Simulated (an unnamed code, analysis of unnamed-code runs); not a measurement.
## The vacancy V_H in AlH3 (R-3c) at charge +1

Wanted: the geometry of V_H at charge +1 in AlH3 (R-3c), and the states that it brings. We take a cell of 64 host atoms with 1 H taken out.

Main program and level: unnamed code; plane-wave PAW DFT, r2SCAN; relaxation and single points of a defect supercell at fixed charge in a uniform background.

### Step 1. Starting point

The cell holds 63 atoms: 16 Al and 47 H. Its edges and angles: a = 9.361 Å, b = 9.361 Å, c = 9.361 Å, α = 56.5°, β = 56.5°, γ = 56.5°. It derives from AlH3 (space group R-3c). Nearest the centre at fractional (0.375, 0.561, 0.689): Al25 at 1.71 Å, Al57 at 1.71 Å, H30 at 2.41 Å, H13 at 2.41 Å, H28 at 2.41 Å, H23 at 2.41 Å, H31 at 2.42 Å, H42 at 2.42 Å. The cell carries charge +1.

Known beforehand: the electronic dielectric constant, (5.03, 5.03, 5.22), and the static one, (11.55, 11.55, 14.49), computed on the host (DFPT, PBEsol, on the LDA cell), and a cell off the functional's own equilibrium shifts the ionic part.

The cell's shortest repeat is 8.9 Å.

### Step 2. Relaxation, r2SCAN

Random displacements of about 0.05 Å break the site symmetry at the start, so that the relaxation can reach a distorted minimum if there is one. Forces are taken at the zone centre alone. The cell holds 1 electron fewer than the neutral one, with a uniform background that keeps it neutral on the whole.

qp1.relax_smeared/input.yaml

```yaml
crystal:
  lattice:
    - [4.43078852, 2.55811698, 7.83939977]
    - [-4.43078852, 2.55811698, 7.83939977]
    - [0.0, -5.11623385, 7.8393998]
  atoms:
    - { symbol: Al, position: [0.25, 0.25, 0.25] }
    - { symbol: Al, position: [0.0, 0.0, 0.0] }
    - { symbol: H, position: [0.18873475, 0.375, 0.06126525] }
    - { symbol: H, position: [0.375, 0.06126525, 0.18873475] }
    - { symbol: H, position: [0.43873475, 0.31126525, 0.125] }
    - { symbol: H, position: [0.125, 0.43873475, 0.31126525] }
    - { symbol: H, position: [0.31126525, 0.125, 0.43873475] }
    - { symbol: H, position: [0.06126525, 0.18873475, 0.375] }
    - { symbol: Al, position: [0.25, 0.25, 0.75] }
    - { symbol: Al, position: [0.0, 0.0, 0.5] }
    - { symbol: H, position: [0.18873475, 0.375, 0.56126525] }
    - { symbol: H, position: [0.375, 0.06126525, 0.68873475] }
    - { symbol: H, position: [0.43873475, 0.31126525, 0.625] }
    - { symbol: H, position: [0.125, 0.43873475, 0.81126525] }
    - { symbol: H, position: [0.31126525, 0.125, 0.93873475] }
    - { symbol: H, position: [0.06126525, 0.18873475, 0.875] }
    - { symbol: Al, position: [0.25, 0.75, 0.25] }
    - { symbol: Al, position: [0.0, 0.5, 0.0] }
    - { symbol: H, position: [0.18873475, 0.875, 0.06126525] }
    - { symbol: H, position: [0.375, 0.56126525, 0.18873475] }
    - { symbol: H, position: [0.43873475, 0.81126525, 0.125] }
    - { symbol: H, position: [0.125, 0.93873475, 0.31126525] }
    - { symbol: H, position: [0.31126525, 0.625, 0.43873475] }
    - { symbol: H, position: [0.06126525, 0.68873475, 0.375] }
    - { symbol: Al, position: [0.25, 0.75, 0.75] }
    - { symbol: Al, position: [0.0, 0.5, 0.5] }
    - { symbol: H, position: [0.18873475, 0.875, 0.56126525] }
    - { symbol: H, position: [0.43873475, 0.81126525, 0.625] }
    - { symbol: H, position: [0.125, 0.93873475, 0.81126525] }
    - { symbol: H, position: [0.31126525, 0.625, 0.93873475] }
    - { symbol: H, position: [0.06126525, 0.68873475, 0.875] }
    - { symbol: Al, position: [0.75, 0.25, 0.25] }
    - { symbol: Al, position: [0.5, 0.0, 0.0] }
    - { symbol: H, position: [0.68873475, 0.375, 0.06126525] }
    - { symbol: H, position: [0.875, 0.06126525, 0.18873475] }
    - { symbol: H, position: [0.93873475, 0.31126525, 0.125] }
    - { symbol: H, position: [0.625, 0.43873475, 0.31126525] }
    - { symbol: H, position: [0.81126525, 0.125, 0.43873475] }
    - { symbol: H, position: [0.56126525, 0.18873475, 0.375] }
    - { symbol: Al, position: [0.75, 0.25, 0.75] }
    - { symbol: Al, position: [0.5, 0.0, 0.5] }
    - { symbol: H, position: [0.68873475, 0.375, 0.56126525] }
    - { symbol: H, position: [0.875, 0.06126525, 0.68873475] }
    - { symbol: H, position: [0.93873475, 0.31126525, 0.625] }
    - { symbol: H, position: [0.625, 0.43873475, 0.81126525] }
    - { symbol: H, position: [0.81126525, 0.125, 0.93873475] }
    - { symbol: H, position: [0.56126525, 0.18873475, 0.875] }
    - { symbol: Al, position: [0.75, 0.75, 0.25] }
    - { symbol: Al, position: [0.5, 0.5, 0.0] }
    - { symbol: H, position: [0.68873475, 0.875, 0.06126525] }
    - { symbol: H, position: [0.875, 0.56126525, 0.18873475] }
    - { symbol: H, position: [0.93873475, 0.81126525, 0.125] }
    - { symbol: H, position: [0.625, 0.93873475, 0.31126525] }
    - { symbol: H, position: [0.81126525, 0.625, 0.43873475] }
    - { symbol: H, position: [0.56126525, 0.68873475, 0.375] }
    - { symbol: Al, position: [0.75, 0.75, 0.75] }
    - { symbol: Al, position: [0.5, 0.5, 0.5] }
    - { symbol: H, position: [0.68873475, 0.875, 0.56126525] }
    - { symbol: H, position: [0.875, 0.56126525, 0.68873475] }
    - { symbol: H, position: [0.93873475, 0.81126525, 0.625] }
    - { symbol: H, position: [0.625, 0.93873475, 0.81126525] }
    - { symbol: H, position: [0.81126525, 0.625, 0.93873475] }
    - { symbol: H, position: [0.56126525, 0.68873475, 0.875] }
  host:
    repeats: [2, 2, 2]
    atoms:
      - { symbol: Al, position: [0.5, 0.5, 0.5] }
      - { symbol: Al, position: [0.0, 0.0, 0.0] }
      # ... 6 more atoms of the perfect host
total_charge: 1
basis:
  ecutwfc: 500
  xc_grid: 2
hamiltonian:
  xc: r2scan
  pseudopotentials: { kind: paw, paw: { folder: soft_1 } }
kpoints:
  mp_grid: { grid: [1, 1, 1] }
scf:
  occupations: { method: fermi_dirac, width: 0.01 }
  max_iter: 60
output:
  forces: true
  charged_corrections:
    epsilon: [5.03, 5.03, 5.22]
    static_epsilon: [11.55, 11.55, 14.49]
    defect_position: [0.375, 0.561265, 0.688735]
relax:
  f_tol: 0.01
  max_steps: 80
  random_displacement: { amplitude: 0.05, seed: 8960 }
checkpoint:
  write: "../qp1.relax_smeared.run"
  compress: false
  write_wavefunctions: true
  write_every: 100000
```

The run is started by

```console
> dft run input.yaml --threads 4 --pin off --max-ram 7536MiB --backend cpu --events-out ev --progress --plain --runs-dir out
```

Numbers of over 12 decimals in the logs are rounded to 6 here.

Output:

```text
[... repeated set-up lines and file paths are left out, and long positions are rounded to six places ...]
Engine: dft, aarch64-unknown-linux-gnu
Pseudopotentials: kind: paw
Pseudopotential: Al, paw, valence charge 3, recommended cutoff 500 eV (meta_gga), soft_1/Al.paw
Pseudopotential: H, paw, valence charge 1, recommended cutoff 500 eV (meta_gga), soft_1/H.paw
Functional definition: r2SCAN
  parameter k0 = 0.174
  parameter k1 = 0.065
  parameter a1 = 4.9479
  exchange = r2scan_x(k0 = k0, k1 = k1, a1 = a1)
  correlation = r2scan_c
Crystal: 63 atoms, lattice volume = 533.133 Å³
Basis set: ecut = 500 eV, 13517 PW (Γ), exchange–correlation on 144×144×144 points (8 copies of the dense FFT grid, shifted against one another)
Bands: 110, of which v1, the nominal top of the filled ones, is band 47 counted from 1 (46 counted from 0)
Symmetry: 1 space group operations
k-points: 1
Non-local potential: Al, projectors of the file, l = 0: 2, l = 1: 2, l = 2: 1
Non-local potential: H, projectors of the file, l = 0: 2, l = 1: 1
PAW form: soft (Blöchl's): semilocal exchange-correlation on the pseudo side does not see the compensation charge
PAW frozen core: Al, regenerated for the run's functional (the file was generated under x = pbe(κ = 0.804, μ = 0.219515), c = pbe(β = 0.066725))
PAW one-centre angular grid: Al, 302 points (default); XC on 160 Gauss nodes
PAW one-centre angular grid: H, 302 points (default); XC on 160 Gauss nodes
Initial density: superposition of atomic densities (chi_scale 0.1, normalization cell, long waves kept (reshape's long-wave potential 0.03 eV rms))
Initial wavefunctions: pseudopotential atomic-orbital guess
Functional: x = r2scan, c = r2scan; τ floored in thin density (d = 2e-4 eV/Å³)
SCF iter   1: F=—  HF=-9405.474651 eV  |F-HF|=—  |Δ(HF+E_count)|=         —  Δρ=9.36e-2  dr2=3.72e1  dr2_τ=3.31e-1  ethr=3.10e-3  ⟨swp⟩=6.0  Hψ=551  notcnv=0  defer=36
preconditioner: auto → Resta (q_TF=auto, 2.043 Å⁻¹)  ε∞=2.6  [insulator: Δε(μ)=3.546 eV  Ē_g=12.509 eV  σ=0.010 eV  W_gap=1.00  n_scr=70 (ndim 8)  ℏωp=15.6 eV  f_vac=0.000  D(μ)=0.00/eV (n_scr^D=0)  ε∞_Penn≈2.6]
SCF iter   2: F=—  HF=-9400.957281 eV  |F-HF|=—  |Δ(HF+E_count)|=    4.52e0  Δρ=4.79e-2  dr2=1.01e1  dr2_τ=1.90e-1  ethr=3.10e-3  ⟨swp⟩=3.0  Hψ=182  notcnv=0  defer=55
SCF iter   3: F=—  HF=-9399.757291 eV  |F-HF|=—  |Δ(HF+E_count)|=    1.20e0  Δρ=4.15e-3  dr2=4.67e-2  dr2_τ=4.44e-3  ethr=3.10e-3  ⟨swp⟩=2.0  Hψ=110  notcnv=0  defer=55
SCF iter   4: F=—  HF=-9399.798090 eV  |F-HF|=—  |Δ(HF+E_count)|=   4.08e-2  Δρ=6.20e-4  dr2=2.67e-3  dr2_τ=2.58e-5  ethr=4.97e-5  ⟨swp⟩=2.0  Hψ=97  notcnv=0  defer=55
SCF iter   5: F=—  HF=-9399.798520 eV  |F-HF|=—  |Δ(HF+E_count)|=   4.29e-4  Δρ=1.12e-4  dr2=7.20e-5  dr2_τ=1.17e-6  ethr=2.84e-6  ⟨swp⟩=2.0  Hψ=109  notcnv=0  defer=55
SCF iter   6: F=—  HF=-9399.798639 eV  |F-HF|=—  |Δ(HF+E_count)|=   1.19e-4  Δρ=1.89e-5  dr2=3.50e-6  dr2_τ=4.52e-8  ethr=7.66e-8  ⟨swp⟩=2.0  Hψ=153  notcnv=0  defer=55
SCF iter   7: F=-9399.798640 eV  HF=-9399.798640 eV  |F-HF|=1.38e-8  |Δ(HF+E_count)|=   9.04e-7  Δρ=3.16e-6  dr2=8.40e-8  dr2_τ=9.31e-10  ethr=2.66e-9  ⟨swp⟩=4.0  Hψ=229  notcnv=0
SCF 1 converged in 7 iterations: F = -9399.798640 eV  dr2 = 8.40e-8
  greatest PAW one-centre occupation: 0.387 electrons in one spin orbital (limit 2), on the H atom at site 50 (counted from 0), in its partial waves of l = 0
relax step   1: F+E_penalty+E_count = -9399.79863995 eV  Δ(F+E_penalty+E_count) = +0.000e0 eV  max|allowed force component| = 1.598e0 eV/Å  Δτ_max = 0.0000 Å  (7 SCF iters, dr2 threshold 2.50e-6 eV, accepted)
[... the SCF cycles and remarks between the steps are left out from here to the last step ...]
relax step   2: F+E_penalty+E_count = -9401.16907183 eV  Δ(F+E_penalty+E_count) = -1.370e0 eV  max|allowed force component| = 5.200e-1 eV/Å  Δτ_max = 0.1947 Å  (5 SCF iters, dr2 threshold 1.00e-4 eV, accepted)
relax step   3: F+E_penalty+E_count = -9401.41821749 eV  Δ(F+E_penalty+E_count) = -2.491e-1 eV  max|allowed force component| = 1.836e-1 eV/Å  Δτ_max = 0.1476 Å  (5 SCF iters, dr2 threshold 1.69e-5 eV, accepted)
relax step   4: F+E_penalty+E_count = -9401.44773498 eV  Δ(F+E_penalty+E_count) = -2.952e-2 eV  max|allowed force component| = 5.901e-2 eV/Å  Δτ_max = 0.0359 Å  (5 SCF iters, dr2 threshold 3.57e-6 eV, accepted)
relax step   5: F+E_penalty+E_count = -9401.44938207 eV  Δ(F+E_penalty+E_count) = -1.647e-3 eV  max|allowed force component| = 4.461e-3 eV/Å  Δτ_max = 0.0146 Å  (5 SCF iters, dr2 threshold 3.60e-7 eV, accepted)
iter 1 solved again at ethr=8.81e-12 eV; its pass at ethr=3.10e-3 eV (dr2=8.28e-9 eV) is discarded
SCF iter   1: F=—  HF=-9401.449382 eV  |F-HF|=—  |Δ(HF+E_count)|=         —  Δρ=1.21e-6  dr2=8.27e-9  dr2_τ=2.03e-10  ethr=8.81e-12  ⟨swp⟩=1.0  Hψ=308  notcnv=0  defer=55
SCF iter   2: F=-9401.449382 eV  HF=-9401.449382 eV  |F-HF|=2.55e-9  |Δ(HF+E_count)|=   3.75e-9  Δρ=7.06e-7  dr2=2.95e-9  dr2_τ=4.78e-11  ethr=8.80e-12  ⟨swp⟩=2.0  Hψ=161  notcnv=0
SCF 6 converged in 2 iterations: F = -9401.449382 eV  dr2 = 2.95e-9
relax step   6: F+E_penalty+E_count = -9401.44938207 eV  Δ(F+E_penalty+E_count) = -9.186e-10 eV  max|allowed force component| = 4.462e-3 eV/Å  Δτ_max = 0.0000 Å  (2 SCF iters, accepted)
NSCF: frozen V_eff on 1 k-points
the band table was solved once a step of the walk had ended and its energy, with any forces and stress, was formed, with the checks that follow a solve (658 applications of the Hamiltonian). They found nothing against the state; [...]
iter 1 solved again at ethr=3.13e-12 eV; its pass at ethr=3.10e-3 eV (dr2=2.94e-9 eV) is discarded
SCF iter   1: F=—  HF=-9401.449382 eV  |F-HF|=—  |Δ(HF+E_count)|=         —  Δρ=7.06e-7  dr2=2.93e-9  dr2_τ=4.78e-11  ethr=3.13e-12  ⟨swp⟩=1.0  Hψ=308  notcnv=0
SCF iter   2: F=-9401.449382 eV  HF=-9401.449382 eV  |F-HF|=1.09e-9  |Δ(HF+E_count)|=   1.73e-9  Δρ=4.27e-7  dr2=1.16e-9  dr2_τ=1.71e-11  ethr=3.12e-12  ⟨swp⟩=2.0  Hψ=161  notcnv=0
SCF 7 converged in 2 iterations: F = -9401.449382 eV  dr2 = 1.16e-9
NSCF: frozen V_eff on 1 k-points
the band table was solved once a step of the walk had ended and its energy, with any forces and stress, was formed, with the checks that follow a solve (427 applications of the Hamiltonian). They found nothing against the state; [...]
SCF converged after 2 iterations
Free energy (F): -9401.449382 eV
Harris-Foulkes:  -9401.449382 eV  (|F-HF|=1.09e-9)
Internal energy: -9401.449382 eV  (E = F + TS)
E sigma→0 (E₀):  -9401.449382 eV
Fermi energy:    2.391860 eV
--- Per-component energies (eV) ---
  E_band       = -220.959201
  E_kinetic    = 1042.649882
  E_local      = -687.906038  (includes V_loc(G=0)·N_el)
  E_nonlocal   = 162.913441
  E_hartree    = 202.635999
  E_xc         = -991.744920
  E_vxc        = -1097.957856  (∫ρ·V_xc dr)
  E_paw        = -7626.067532  (= ΣΔE_a)
  E_vpaw       = -90.606188  (= ΣTr[D̂ρ^β])
  E_aug_tail   = -0.004036  (compensation charges beyond the density's cutoff)
  E_vtau       = 44.679491  (kinetic-family band-sum trace: ∫τ·v_τ [+ j·A + Jᵃ·Aᵃ] dr)
  E_ewald      = -1502.964448
  E_core_change = -0.961729  (= ΣΔE_core)
  E_smearing   = -0.000000  (= −TS)
  E_closure    = -0.000000  (closes the sum)
  E_deformation_potential = 10.202725  (in the stress; not in F)
  Σ components = -9401.449382   (vs F -9401.449382, Δ=0.00e0)
--- Forces (eV/Å), atoms counted from 1 ---
  atom   1  Al    -0.00214769    -0.00098941    -0.00136064
  atom   2  Al     0.00075466     0.00060169     0.00093103
  [... 10 atoms left out ...]
  atom  13  H     -0.00049687    -0.00154548     0.00318705
  [... 9 atoms left out ...]
  atom  23  H      0.00091975     0.00198061    -0.00103692
  [... 1 atom left out ...]
  atom  25  Al    -0.00056575     0.00410102    -0.00246744
  [... 1 atom left out ...]
  atom  27  H      0.00135656     0.00031757    -0.00240557
  atom  28  H     -0.00131894     0.00013040     0.00074416
  [... 1 atom left out ...]
  atom  30  H      0.00185391    -0.00057314    -0.00225713
  atom  31  H     -0.00129596    -0.00076963    -0.00199474
  [... 10 atoms left out ...]
  atom  42  H      0.00207298     0.00160839     0.00137903
  [... 12 atoms left out ...]
  atom  55  H     -0.00116967    -0.00126751     0.00172496
  [... 1 atom left out ...]
  atom  57  Al    -0.00231465     0.00263708     0.00258673
  [... 6 atoms left out ...]
  max |Σ_I F_I| component: 2.77e-5 eV/Å
--- Charged-cell corrections in eV (Makov–Payne, q = +1.000 e, ε = [11.550, 11.550, 14.490]) ---
  F (periodic)     = -9401.449382  (uncorrected; the corrections below are reported, never added to it)
  E_corr1          = +0.205846  (monopole, q²α_M/2ε̄L, of the cell on which ε is isotropic)
  F Makov-Payne    = -9401.243536  (F + E_corr1; no measured alignment; for a localised charge, not one spread in a band: unchecked)
  no potential alignment in this run, which stands beside a crystal: run the host's input off dft write-host-input, and read the two finished runs by dft place-levels (neither reads a slab, a wire or a sheet, whose cell leaves a vacuum)
--- Band table (eV) ---
  k-point 0: bands = ["-7.9992", "-6.0202", "-5.7924", "-5.6533", [... 102 left out ...] "12.6799", "12.7682", "13.1467", "13.3242"]
--- Relaxed structure (6 steps of the walk, 6 accepted, 0 SCFs on fresh bases) ---
  F+E_penalty+E_count = -9401.44938207 eV   max|allowed force component| = 4.462e-3 eV/Å
  atoms:
    - { symbol: Al, position: [0.250408, 0.248416, 0.250530] }
    - { symbol: Al, position: [-0.007262, 0.005481, 0.007953] }
    [... 10 atoms left out ...]
    - { symbol: H, position: [0.437449, 0.320156, 0.628426] }
    [... 9 atoms left out ...]
    - { symbol: H, position: [0.315087, 0.620329, 0.440837] }
    [... 1 atom left out ...]
    - { symbol: Al, position: [0.226010, 0.785520, 0.761017] }
    [... 1 atom left out ...]
    - { symbol: H, position: [0.193105, 0.863369, 0.565826] }
    - { symbol: H, position: [0.434737, 0.808607, 0.629053] }
    [... 1 atom left out ...]
    - { symbol: H, position: [0.312517, 0.620831, 0.929091] }
    - { symbol: H, position: [0.064633, 0.690165, 0.870595] }
    [... 10 atoms left out ...]
    - { symbol: H, position: [0.685036, 0.378901, 0.559385] }
    [... 12 atoms left out ...]
    - { symbol: H, position: [0.556781, 0.683557, 0.385994] }
    [... 1 atom left out ...]
    - { symbol: Al, position: [0.523814, 0.488376, 0.463874] }
    [... 6 atoms left out ...]
```

The job ended after 25 s (4 threads of Arm Neoverse V1, shared host; peak memory 0.78 GiB).

Step by step:

```tsv
step	energy less that of the first step (eV)	largest force component (eV/Å)
1	0.0000	1.5983
2	-1.3704	0.5200
3	-1.6196	0.1836
4	-1.6491	0.0590
5	-1.6507	0.0045
6	-1.6507	0.0045
```

The atoms that moved most (Å, from the sites as typed, ahead of the random displacement, the mean shift of all atoms taken out):

```tsv
atom	dx	dy	dz	length
Al25	-0.264	-0.029	0.182	0.322
Al57	0.157	0.214	-0.182	0.322
H29	-0.205	0.101	0.110	0.254
H37	0.015	0.228	-0.110	0.253
H35	0.077	-0.133	0.000	0.153
H30	0.024	0.040	-0.093	0.104
H13	-0.045	0.000	0.092	0.102
Al32	0.069	0.026	-0.054	0.091
```

The largest force component ends at 0.0045 eV/Å, within the tolerance of 0.01 eV/Å. The energy fell by 1.65 eV, counted from the randomly displaced start.

The atoms nearest to the centre after the run:

```tsv
atom	distance (Å)
Al25	2.026
Al57	2.034
H30	2.300
H13	2.311
H27	2.340
H55	2.342
H28	2.375
H23	2.384
H31	2.394
H42	2.395
```

[end of part 1 of 2]

[Logs are printed without paths, hosts, clocks, repeated set-up lines and the standing remarks that a program may print on its own settings, such as how far it seeks lower states.]

[Hosts, paths, dates, database ids (printed as entryN), source tags and the programs' standing remarks are cut or masked in the printed files.]

[A defect's name tells the site on which it was built; relaxed atoms can leave that site.]

[For some hosts the program warned that the k-mesh of the response run may be too coarse for force constants and the static dielectric constant; such warnings are not shown here.]
